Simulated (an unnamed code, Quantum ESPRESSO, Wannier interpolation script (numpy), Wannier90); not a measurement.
# MnV: anisotropy of the anomalous Hall effect

The moments of MnV are set along different axes. Does the Hall vector follow them, and does its size change?

Main program and level: unnamed code; PBE, plane waves, spinors with spin–orbit coupling; Wannier interpolation.

## 1. The structure

The structure is orthorhombic, space group Cmmm (No. 65). The conventional cell has a = 2.878 Å, b = 4.167 Å, c = 3.969 Å, α = 90.00°, β = 90.00°, γ = 90.00°. Mn has 4 V at 2.45 Å and 4 Mn at 2.53 Å nearest. Nearest to V lie 4 Mn at 2.45 Å and 4 V at 2.53 Å. Farther neighbours are not listed.

The cell is taken from the Materials Project. The cell comes from a database of computed structures and need not be a phase that has been made.

## 2. Self-consistent run, the unnamed code

Anomalous and spin Hall currents need spin–orbit coupling here, so the states are spinors from the start. The run fixes the density and the energy scale for the windows of the Wannier step. With the coupling on, the direction of the moments lowers the symmetry and decides which components may be finite. A path through the zone is solved too, as a test for the model.

Starting order: parallel moments, majority spin along (0.00, 0.00, 1.00).

input.yaml reads:

```yaml
crystal:
  lattice:
    - [1.439118, -2.083578, 0.0]
    - [1.439118, 2.083578, 0.0]
    - [0.0, 0.0, 3.969126]
  atoms:
    - { symbol: Mn, position: [0.0, 0.0, 0.0], spin: 3.5, spin_axis: [0.0, 0.0, 1.0] }
    - { symbol: V, position: [0.5, 0.5, 0.5] }
kpoints:
  mp_grid: { grid: [9, 9, 5] }
  band_path:
    path:
      - [0.0, 0.0, 0.0]
      - [-0.5, 0.5, 0.0]
      - [-0.369265077, 0.630734923, 0.0]
      - [0.369265077, 0.369265077, 0.0]
      - [0.0, 0.0, 0.0]
      - [0.0, 0.0, 0.5]
    npoints: 15
scf:
  occupations: { method: fermi_dirac, width: 0.05 }
  n_extra_bands: 26
  max_iter: 120
hamiltonian:
  xc: pbe
  pseudopotentials: { kind: nc_fr }
magnetization:
  noncollinear: true
  spin_orbit: true
basis:
  ecutwfc: 1040.0
output:
  write_bands: true
  eigenvalues: true
checkpoint:
  write: ck
```

On the command line:

```sh
dft run input.yaml --threads 2 --pin off --max-ram 6144MiB --backend cpu --events-out ev --progress --plain --runs-dir out
```

Numbers of over 12 decimals in the logs are rounded to 6 here.

What it wrote:

```text
Warning: basis.ecutwfc = 1040 eV is below the records' recommended 1306.14654 eV, and the density's cutoff is lower with it unless basis.ecutrho_ratio is high enough to keep the records' density cutoff: compare with a run at a higher cutoff
scf.n_extra_bands = 26 over 28 filled bands (N_el = 28.0): the run solves 54 bands
Engine: dft, aarch64-unknown-linux-gnu
Pseudopotentials: kind: nc_fr
[...]
k-point 0: bands = [... 24 lower, 17.9914, 18.0908, 18.6096, 18.6358, 19.2922, 19.4860, 19.5031, 19.6455, ... 22 higher]
  k-point 1: bands = [... 24 lower, 18.1326, 18.1439, 18.4498, 18.4844, 18.9637, 19.0888, 19.2714, 19.4646, ... 22 higher]
  k-point 2: bands = [... 24 lower, 18.1199, 18.1838, 18.4397, 18.4613, 18.7057, 18.8406, 18.9626, 19.1040, ... 22 higher]
  k-point 74: bands = [... 24 lower, 17.7178, 17.8253, 18.8140, 18.9330, 19.5982, 19.6030, 20.2620, 20.3143, ... 22 higher]
[key lines of the parts left out:]
SCF converged after 29 iterations
Magnetization: |M| = 0.0904 μB,  M = (+0.0000, -0.0000, +0.0904) μB
Free energy (F): -4971.797507 eV
Fermi energy:    18.906317 eV
```

Wall time 97 s (2 threads of Arm Neoverse V2, shared host); peak memory 0.68 GiB; 3.2 min of CPU time.

Read from the output:

```yaml
fermi_energy: 18.91 eV
magnetization: 0.09043 μB
```

The largest moment ends at 0.15 μB, far under the largest typed one.

The cutoff lies under the one recommended for these potentials, to save time; total energies need not be converged at it.

## 3. The Wannier set

The dense sums are done on a tight-binding model made from this coarse mesh. The frozen window covers the Fermi energy, where the model has to be best; the outer window reaches high to give the trial orbitals states to project on.

Trial orbitals: Mn 4s, Mn 4p, Mn 3d, V 4s, V 4p and V 3d (36 spinor functions). The windows are counted from the Fermi energy of the run before: outer to 47.7 eV above it, frozen to 3.0 eV.

input.yaml, the sections that differ from step 2:

```yaml
kpoints:
  mp_grid: { grid: [9, 9, 5] }
checkpoint:
  read: ck
  post_process_only: true
output:
  wannier:
    kmesh: [6, 6, 4]
    projections:
      - { species: Mn, l: s, shell: 4 }
      - { species: Mn, l: p, shell: 4 }
      - { species: Mn, l: d, shell: 3 }
      - { species: V, l: s, shell: 4 }
      - { species: V, l: p, shell: 4 }
      - { species: V, l: d, shell: 3 }
    seedname: w
    disentanglement:
      window: [11.04, 66.63]
      frozen_window: [11.04, 21.91]
      conv_tol: 1.0e-07
      mix: 0.5
    minimise: true
    conv_tol: 1.0e-05
    max_iter: 1500
    write_tb: true
    ahc: { kmesh: [18, 18, 12], sigma_tolerance_s_per_cm: 50.0 }
# crystal, scf, hamiltonian, magnetization, basis: as in step 2
```

What it wrote:

```text
[...]
Mn: the file doesn't list 4p, so it is added from the neutral free atom
V: the file doesn't list 4p, so it is added from the neutral free atom
[...]
Crystal: 2 atoms, lattice volume = 23.803 Å³
Basis set: ecut = 1040 eV, 1821 PW (Γ)
Bands: 54, of which v1, the nominal top of the filled ones, is band 28 counted from 1 (27 counted from 0)
Symmetry: 4 space group operations + 4 with time reversal
[...]
WARN: <dir> 1046 periodic images of 976 elements of H(R) lie 4.88e-4 to 1.95e-3 Å beyond their element's nearest image, near the 9.77e-4 Å window within which an element is shared among its images; whether they share it moves the interpolated H(k) by 1.5e-2 eV (Frobenius norm, root mean square over the Brillouin zone); at the model's own mesh points H(k) does not change
[key lines of the parts left out:]
Magnetization: |M| = 0.0904 μB,  M = (+0.0000, -0.0000, +0.0904) μB
Free energy (F): -4971.797507 eV
Fermi energy:    18.906317 eV
```

Run time: 3.6 min. Hardware: 2 threads; peak memory 1.8 GiB; 7.1 min of CPU time.

This step gave:

- gauge-invariant spread: 23.56 Å²
- total spread: 28.73 Å²
- line searches of the spread: 40
- subspace iterations: 110
- mean miss of frozen states between mesh points: 0.003284 eV

The run warns that some states missed the solver's threshold; the test on the path below shows whether that reached the model.

## 4. Sums over the zone

Now the model is summed over the zone. Several meshes show the convergence; the finer ones use the symmetry of the state to skip equivalent points.

A script picks the subspace from the projections, lowers the spread by a short descent, and takes spin and orbital operators from the orthonormalised projections. Pairs of states closer than 0.02 eV are damped in the spin and orbital sums (the key broadening serves the optics alone). Meshes are rounded to multiples of the Wannier mesh, and the results are averaged over the point group, which imposes its zeros and equalities. The tops of the windows are set anew from the energies on the Wannier mesh. Vectors are given as (σ_yz, σ_zx, σ_xy). The axis is that of the majority spin, which the programs print as a positive magnetization (up less down electrons); the magnetic moment of electrons points against their spin, so papers that count along it give the other sign.

berry.in reads:

```
seed = w
model = projections
fermi_energy = 18.90632
temperature = 300
threads = 2
electrons = 12
moments = 0.000 -0.000 0.152  0.000 0.000 -0.059
meshes = 18 18 12  36 36 24  54 54 36
reduce_mesh = true
outer_window = 11.04 65.54
frozen_window = 11.04 21.91
subspace_iterations = 15
spread_steps = 150
start = atomic
broadening = 0.1
plane = -0.5 -0.5 -0.0  1 0 0  0 1 0
plane_points = 61
node_window = 0.2
node_mesh = 14
tight_binding_limit = true
bands_file = bands.tsv
path = 0 0 0  -0.5 0.5 0  -0.36926508 0.63073492 0  0.36926508 0.36926508 0  0 0 0  0 0 0.5
check_window = 1.5
```

On the command line:

```sh
python berry.py berry.in
```

What it wrote:

```text
Wannier interpolation of Berry-phase quantities

 bands 88, functions 36, k-points 144 (6 6 4), neighbours 8
 states in the outer window: 60 to 71; frozen: 18 to 24
 subspace: Omega_I = 23.8912 A^2 after 15 iterations; least singular value of the projections 4.28e-02; spread descent 47 steps; share on the trial orbitals 0.9892
 total spread 38.5837 A^2
   n      centre (A)                     spread (A^2)
   1    0.0000    0.0000    0.0000     1.4484
   2    0.0000    0.0000    0.0000     1.4493
   3    0.0000    0.0000    0.0000     1.7304
   4    0.0000    0.0000    0.0000     1.7316
   5    0.0000    0.0000    0.0000     1.6732
   6    0.0000    0.0000    0.0000     1.6788
[...]
sums are averaged over 8 operations of the point group (4 with time reversal)
 Fermi level of the model for 12 electrons at 300 K: 18.9183 eV (+12 meV from the typed one)

 bands on the path within 1.5 eV of the Fermi level: miss against the run's own, r.m.s. 11.1 meV, largest 100 meV (1256 levels)
 model ready after 21 s

 anomalous Hall conductivity at the Fermi level (S/cm)
   mesh            T = 0: yz          zx          xy    |  T: yz          zx          xy       seconds   points summed
   18   18   12          0.0         0.0       294.8  |         0.0         0.0       148.3       4.9      3888
   36   36   24          0.0         0.0       -85.2  |         0.0         0.0        25.6       9.0      7488
   54   54   36          0.0         0.0        38.6  |         0.0         0.0        -3.4      21.6     18000
 mesh 18 18 12: spin Hall z:xy x:yz y:zx    -176.3    -113.3    -524.3; orbital    5985.9    3452.1    6371.5; Nernst   0.000   0.000   1.848
 mesh 36 36 24: spin Hall z:xy x:yz y:zx    -114.7    -223.4    -331.9; orbital    5905.8    3684.1    6426.3; Nernst   0.000   0.000   0.272
 mesh 54 54 36: spin Hall z:xy x:yz y:zx    -116.9    -187.6    -302.5; orbital    5898.2    3700.3    6442.7; Nernst   0.000   0.000  -0.116
 without the off-diagonal position elements, mesh 36 36 24, at T:         0.0         0.0        25.8
 largest part removed by the averaging on the shifted mesh 18 18 12 (noise of model and mesh): ahc 43, shc 50, ohc 449

 at the Fermi level, T = 300 K: states below 12.001, density of states 1.798 /eV a cell
 anomalous Nernst conductivity yz zx xy (A/(m K)):     0.000     0.000    -0.116
 plasma energies xx yy zz (eV):    5.793    6.353    6.106
 spin moment of the model (muB):    0.000    0.000    0.087
 orbital moment about the atoms (muB):   0.0000   0.0000   0.0054
 spin Hall conductivity ((hbar/e) S/cm); rows current, columns field
   x         0.0        0.0        0.0
             0.0        0.0     -187.6
             0.0      120.3        0.0
   y         0.0        0.0      263.6
             0.0        0.0        0.0
          -302.5        0.0        0.0
   z         0.0     -116.9        0.0
           128.3        0.0        0.0
             0.0        0.0        0.0
 orbital (atom-centred) Hall conductivity ((hbar/e) S/cm); rows current, columns field
   x         0.0        0.0        0.0
             0.0        0.0     3700.3
             0.0    -6448.3        0.0
   y         0.0        0.0    -6337.0
             0.0        0.0        0.0
          6442.7        0.0        0.0
   z         0.0     5898.2        0.0
         -5827.0        0.0        0.0
             0.0        0.0        0.0
[...]
curvature map on 61 x 61 points: largest |Omega| x y z (A^2)        0.0        0.0       84.6

 touching points of neighbouring bands within 0.2 eV: 25 found (8 s; the search isn't exhaustive)
    k (fractional)              lower band  E-EF (eV)  Chern number
  -0.4342   0.4278   0.0000        9       0.146 line or unresolved
   0.4278  -0.4342   0.0000        9       0.146 line or unresolved
   0.2814  -0.1681   0.5000       15       0.129 line or unresolved
  -0.1681   0.2814   0.5000       15       0.129 line or unresolved
  -0.0459   0.1359   0.0000       13      -0.055 line or unresolved
   0.1359  -0.0459   0.0000       13      -0.055 line or unresolved
  -0.1327   0.2188   0.3680       15       0.004 line or unresolved
   0.2188  -0.1327   0.3680       15       0.004 line or unresolved
   0.0400  -0.1327   0.0000       13      -0.076 line or unresolved
  -0.1327   0.0400   0.0000       13      -0.076 line or unresolved
  -0.1267   0.0290   0.0000       13      -0.113 line or unresolved
   0.0290  -0.1267   0.0000       13      -0.113 line or unresolved
   0.1416  -0.2351   0.5000       15      -0.037 line or unresolved
  -0.2351   0.1416   0.5000       15      -0.037 line or unresolved
   0.1033   0.1033  -0.0892       13      -0.121 line or unresolved
  -0.0539  -0.2102   0.0000       15       0.182 line or unresolved
  -0.2102  -0.0539   0.0000       15       0.182 line or unresolved
  -0.0537   0.0986   0.0000       12      -0.138 line or unresolved
   0.0986  -0.0537   0.0000       12      -0.138 line or unresolved
   0.1498   0.1475   0.0000       15      -0.174 line or unresolved
   0.0267  -0.1167   0.0000       12      -0.144 line or unresolved
  -0.1167   0.0268   0.0000       12      -0.144 line or unresolved
  -0.1033  -0.1033  -0.0892       13      -0.121 line or unresolved
  -0.1033  -0.1033   0.0892       13      -0.121 line or unresolved
   0.0000   0.0000   0.4565       15       0.083 line or unresolved

 done after 75 s
```

It took 75 s on 2 threads; peak memory 0.72 GiB; 2 min of CPU time.

The model follows the run's bands within 1.5 eV of the Fermi energy to 11 meV r.m.s. and 100 meV at worst, inside the 50 and 400 meV that were set as limits.

On the meshes from coarse to fine the Hall conductivity along the spin axis at 300 K reads 148, 26 and -3 S/cm. The value is small, and the last step changes it by about 29.

On the meshes from coarse to fine the spin Hall component z:xy at 300 K reads -176, -115 and -117 (hbar/e) S/cm. The last step changes it by about 2 %.

T = 300 K, mesh [54, 54, 36]. Anomalous Hall conductivity, xy against shift of the Fermi energy, zero at the neutral filling:

shift of the Fermi energy (eV), anomalous Hall conductivity, xy (S/cm) and a bar from the least value:
```
    -1.50       -238 
    -1.35        130 ###########################
    -1.20         27 ###################
    -1.05        -84 ###########
    -0.95        -44 ##############
    -0.80         16 ##################
    -0.65        -31 ###############
    -0.50        175 ##############################
    -0.35         56 #####################
    -0.20         64 ######################
    -0.05        -36 ###############
     0.00         -3 #################
     0.05        -18 ################
     0.20        -87 ###########
     0.35       -134 ########
     0.50       -207 ##
     0.65        109 #########################
     0.80         13 ##################
     0.95          4 ##################
     1.05          8 ##################
     1.20       -151 ######
     1.35       -102 ##########
     1.50        -37 ###############
```

T = 300 K, mesh [54, 54, 36]. Table of spin Hall conductivity, z:xy by shift of the Fermi energy, zero at the neutral filling:

shift of the Fermi energy (eV), spin Hall conductivity, z:xy ((hbar/e) S/cm) and a bar from the least value:
```
    -1.50       -343 
    -1.40       -215 ########
    -1.30       -263 #####
    -1.20       -277 ####
    -1.10       -253 ######
    -1.00       -185 ##########
    -0.90       -107 ################
    -0.80        -94 ################
    -0.65        -44 ####################
    -0.55       -196 ##########
    -0.45       -243 #######
    -0.35       -250 ######
    -0.25       -290 ###
    -0.15       -241 #######
    -0.05       -119 ###############
     0.00       -117 ###############
     0.05       -114 ###############
     0.15        -90 #################
     0.25        -90 #################
     0.35       -144 #############
     0.45        -67 ##################
     0.55         -6 ######################
     0.65        -70 ##################
     0.80        -91 #################
     0.90        -42 ####################
     1.00        -34 ####################
     1.10        -36 ####################
     1.20        -84 #################
     1.30        -27 #####################
     1.40         71 ###########################
     1.50        111 ##############################
```

## 5. Self-consistent run, the unnamed code

The moments are set along another axis, and the chain is run anew.

Starting order: parallel moments, majority spin along (1.00, 0.00, 0.00).

input.yaml, the sections that differ from step 3:

```yaml
crystal:
  lattice:
    - [1.439118, -2.083578, 0.0]
    - [1.439118, 2.083578, 0.0]
    - [0.0, 0.0, 3.969126]
  atoms:
    - { symbol: Mn, position: [0.0, 0.0, 0.0], spin: 3.5, spin_axis: [1.0, 0.0, 0.0] }
    - { symbol: V, position: [0.5, 0.5, 0.5] }
kpoints:
  mp_grid: { grid: [9, 9, 5] }
  band_path:
    path:
      - [0.0, 0.0, 0.0]
      - [-0.5, 0.5, 0.0]
      - [-0.369265077, 0.630734923, 0.0]
      - [0.369265077, 0.369265077, 0.0]
      - [0.0, 0.0, 0.0]
      - [0.0, 0.0, 0.5]
    npoints: 15
output:
  write_bands: true
  eigenvalues: true
checkpoint:
  write: ck
# scf, hamiltonian, magnetization, basis: as in step 3
```

On the command line:

```sh
dft run input.yaml --threads 2 --pin off --max-ram 6144MiB --backend cpu --events-out ev --progress --plain --runs-dir out
```

What it wrote:

```text
[...]
Crystal: 2 atoms, lattice volume = 23.803 Å³
Basis set: ecut = 1040 eV, 1821 PW (Γ)
Bands: 54, of which v1, the nominal top of the filled ones, is band 28 counted from 1 (27 counted from 0)
Symmetry: 4 space group operations + 4 with time reversal
[...]
k-points: 75 of 405 (time reversal used)
[...]
k-point 0: bands = [... 24 lower, 17.9911, 18.0911, 18.6095, 18.6359, 19.2920, 19.4864, 19.5027, 19.6457, ... 22 higher]
  k-point 1: bands = [... 24 lower, 18.1330, 18.1438, 18.4498, 18.4844, 18.9636, 19.0889, 19.2712, 19.4649, ... 22 higher]
  k-point 2: bands = [... 24 lower, 18.1198, 18.1839, 18.4396, 18.4613, 18.7058, 18.8404, 18.9620, 19.1059, ... 22 higher]
  k-point 74: bands = [... 24 lower, 17.7176, 17.8255, 18.8139, 18.9331, 19.5984, 19.6028, 20.2607, 20.3179, ... 22 higher]
[key lines of the parts left out:]
SCF converged after 29 iterations
Magnetization: |M| = 0.0906 μB,  M = (+0.0906, +0.0000, -0.0000) μB
Free energy (F): -4971.797507 eV
Fermi energy:    18.906296 eV
```

Run time: 97 s. Hardware: 2 threads; peak memory 0.68 GiB.

This step gave:

```
Fermi energy  : 18.91 eV
magnetization : 0.09061 μB
```

The largest moment ends at 0.15 μB, far under the largest typed one.

## 6. Overlaps and projections

The Wannier step is made anew for this run.

Trial orbitals: Mn 4s, Mn 4p, Mn 3d, V 4s, V 4p and V 3d (36 spinor functions). The windows are counted from the Fermi energy of the run before: outer to 47.7 eV above it, frozen to 3.0 eV.

input.yaml, the sections that differ from step 5:

```yaml
kpoints:
  mp_grid: { grid: [9, 9, 5] }
checkpoint:
  read: ck
  post_process_only: true
output:
  wannier:
    kmesh: [6, 6, 4]
    projections:
      - { species: Mn, l: s, shell: 4 }
      - { species: Mn, l: p, shell: 4 }
      - { species: Mn, l: d, shell: 3 }
      - { species: V, l: s, shell: 4 }
      - { species: V, l: p, shell: 4 }
      - { species: V, l: d, shell: 3 }
    seedname: w
    disentanglement:
      window: [11.04, 66.63]
      frozen_window: [11.04, 21.91]
      conv_tol: 1.0e-07
      mix: 1.0
    minimise: true
    conv_tol: 1.0e-05
    max_iter: 1500
    write_tb: true
    ahc: { kmesh: [18, 18, 12], sigma_tolerance_s_per_cm: 25.0 }
# crystal, scf, hamiltonian, magnetization, basis: as in step 5
```

What it wrote:

```text
[...]
Mn: the file doesn't list 4p, so it is added from the neutral free atom
V: the file doesn't list 4p, so it is added from the neutral free atom
[...]
Crystal: 2 atoms, lattice volume = 23.803 Å³
Basis set: ecut = 1040 eV, 1821 PW (Γ)
Bands: 54, of which v1, the nominal top of the filled ones, is band 28 counted from 1 (27 counted from 0)
Symmetry: 4 space group operations + 4 with time reversal
[...]
k-point 0: bands = [... 24 lower, 17.9911, 18.0911, 18.6095, 18.6359, 19.2920, 19.4864, 19.5027, 19.6457, ... 22 higher]
  k-point 1: bands = [... 24 lower, 18.1330, 18.1438, 18.4498, 18.4844, 18.9636, 19.0889, 19.2712, 19.4649, ... 22 higher]
  k-point 2: bands = [... 24 lower, 18.1198, 18.1839, 18.4396, 18.4613, 18.7058, 18.8404, 18.9620, 19.1059, ... 22 higher]
  k-point 74: bands = [... 24 lower, 17.7176, 17.8255, 18.8139, 18.9331, 19.5984, 19.6028, 20.2607, 20.3179, ... 22 higher]
[...]
[key lines of the parts left out:]
Magnetization: |M| = 0.0906 μB,  M = (+0.0906, -0.0000, +0.0000) μB
Free energy (F): -4971.797507 eV
Fermi energy:    18.906296 eV
```

The job ended after 3.5 min (2 threads; peak memory 1.8 GiB).

This step gave:

| Quantity | Value |
| --- | --- |
| gauge-invariant spread | 23.56 Å² |
| total spread | 28.73 Å² |
| line searches of the spread | 42 |
| subspace iterations | 65 |
| mean miss of frozen states between mesh points | 0.003286 eV |

The run warns that some states missed the solver's threshold; the test on the path below shows whether that reached the model.

[end of part 1 of 2]

[Logs and program files are shortened in this print: banners, set-up blocks, solver, clock and traceback lines can be left out without a mark of their own.]

[Logs are printed without paths, hosts, clocks, repeated set-up lines and the standing remarks that a program may print on its own settings, such as how far it seeks lower states.]

[Hosts, paths, dates, database ids (printed as entryN), source tags and the programs' standing remarks are cut or masked in the printed files.]

[Where a cell is said to come from a database of computed structures, the database is the Materials Project.]

[Lattice constants of own cells that a recipe calls measured were typed without a cited source.]

[This study's Quantum ESPRESSO runs used version 7.5.]
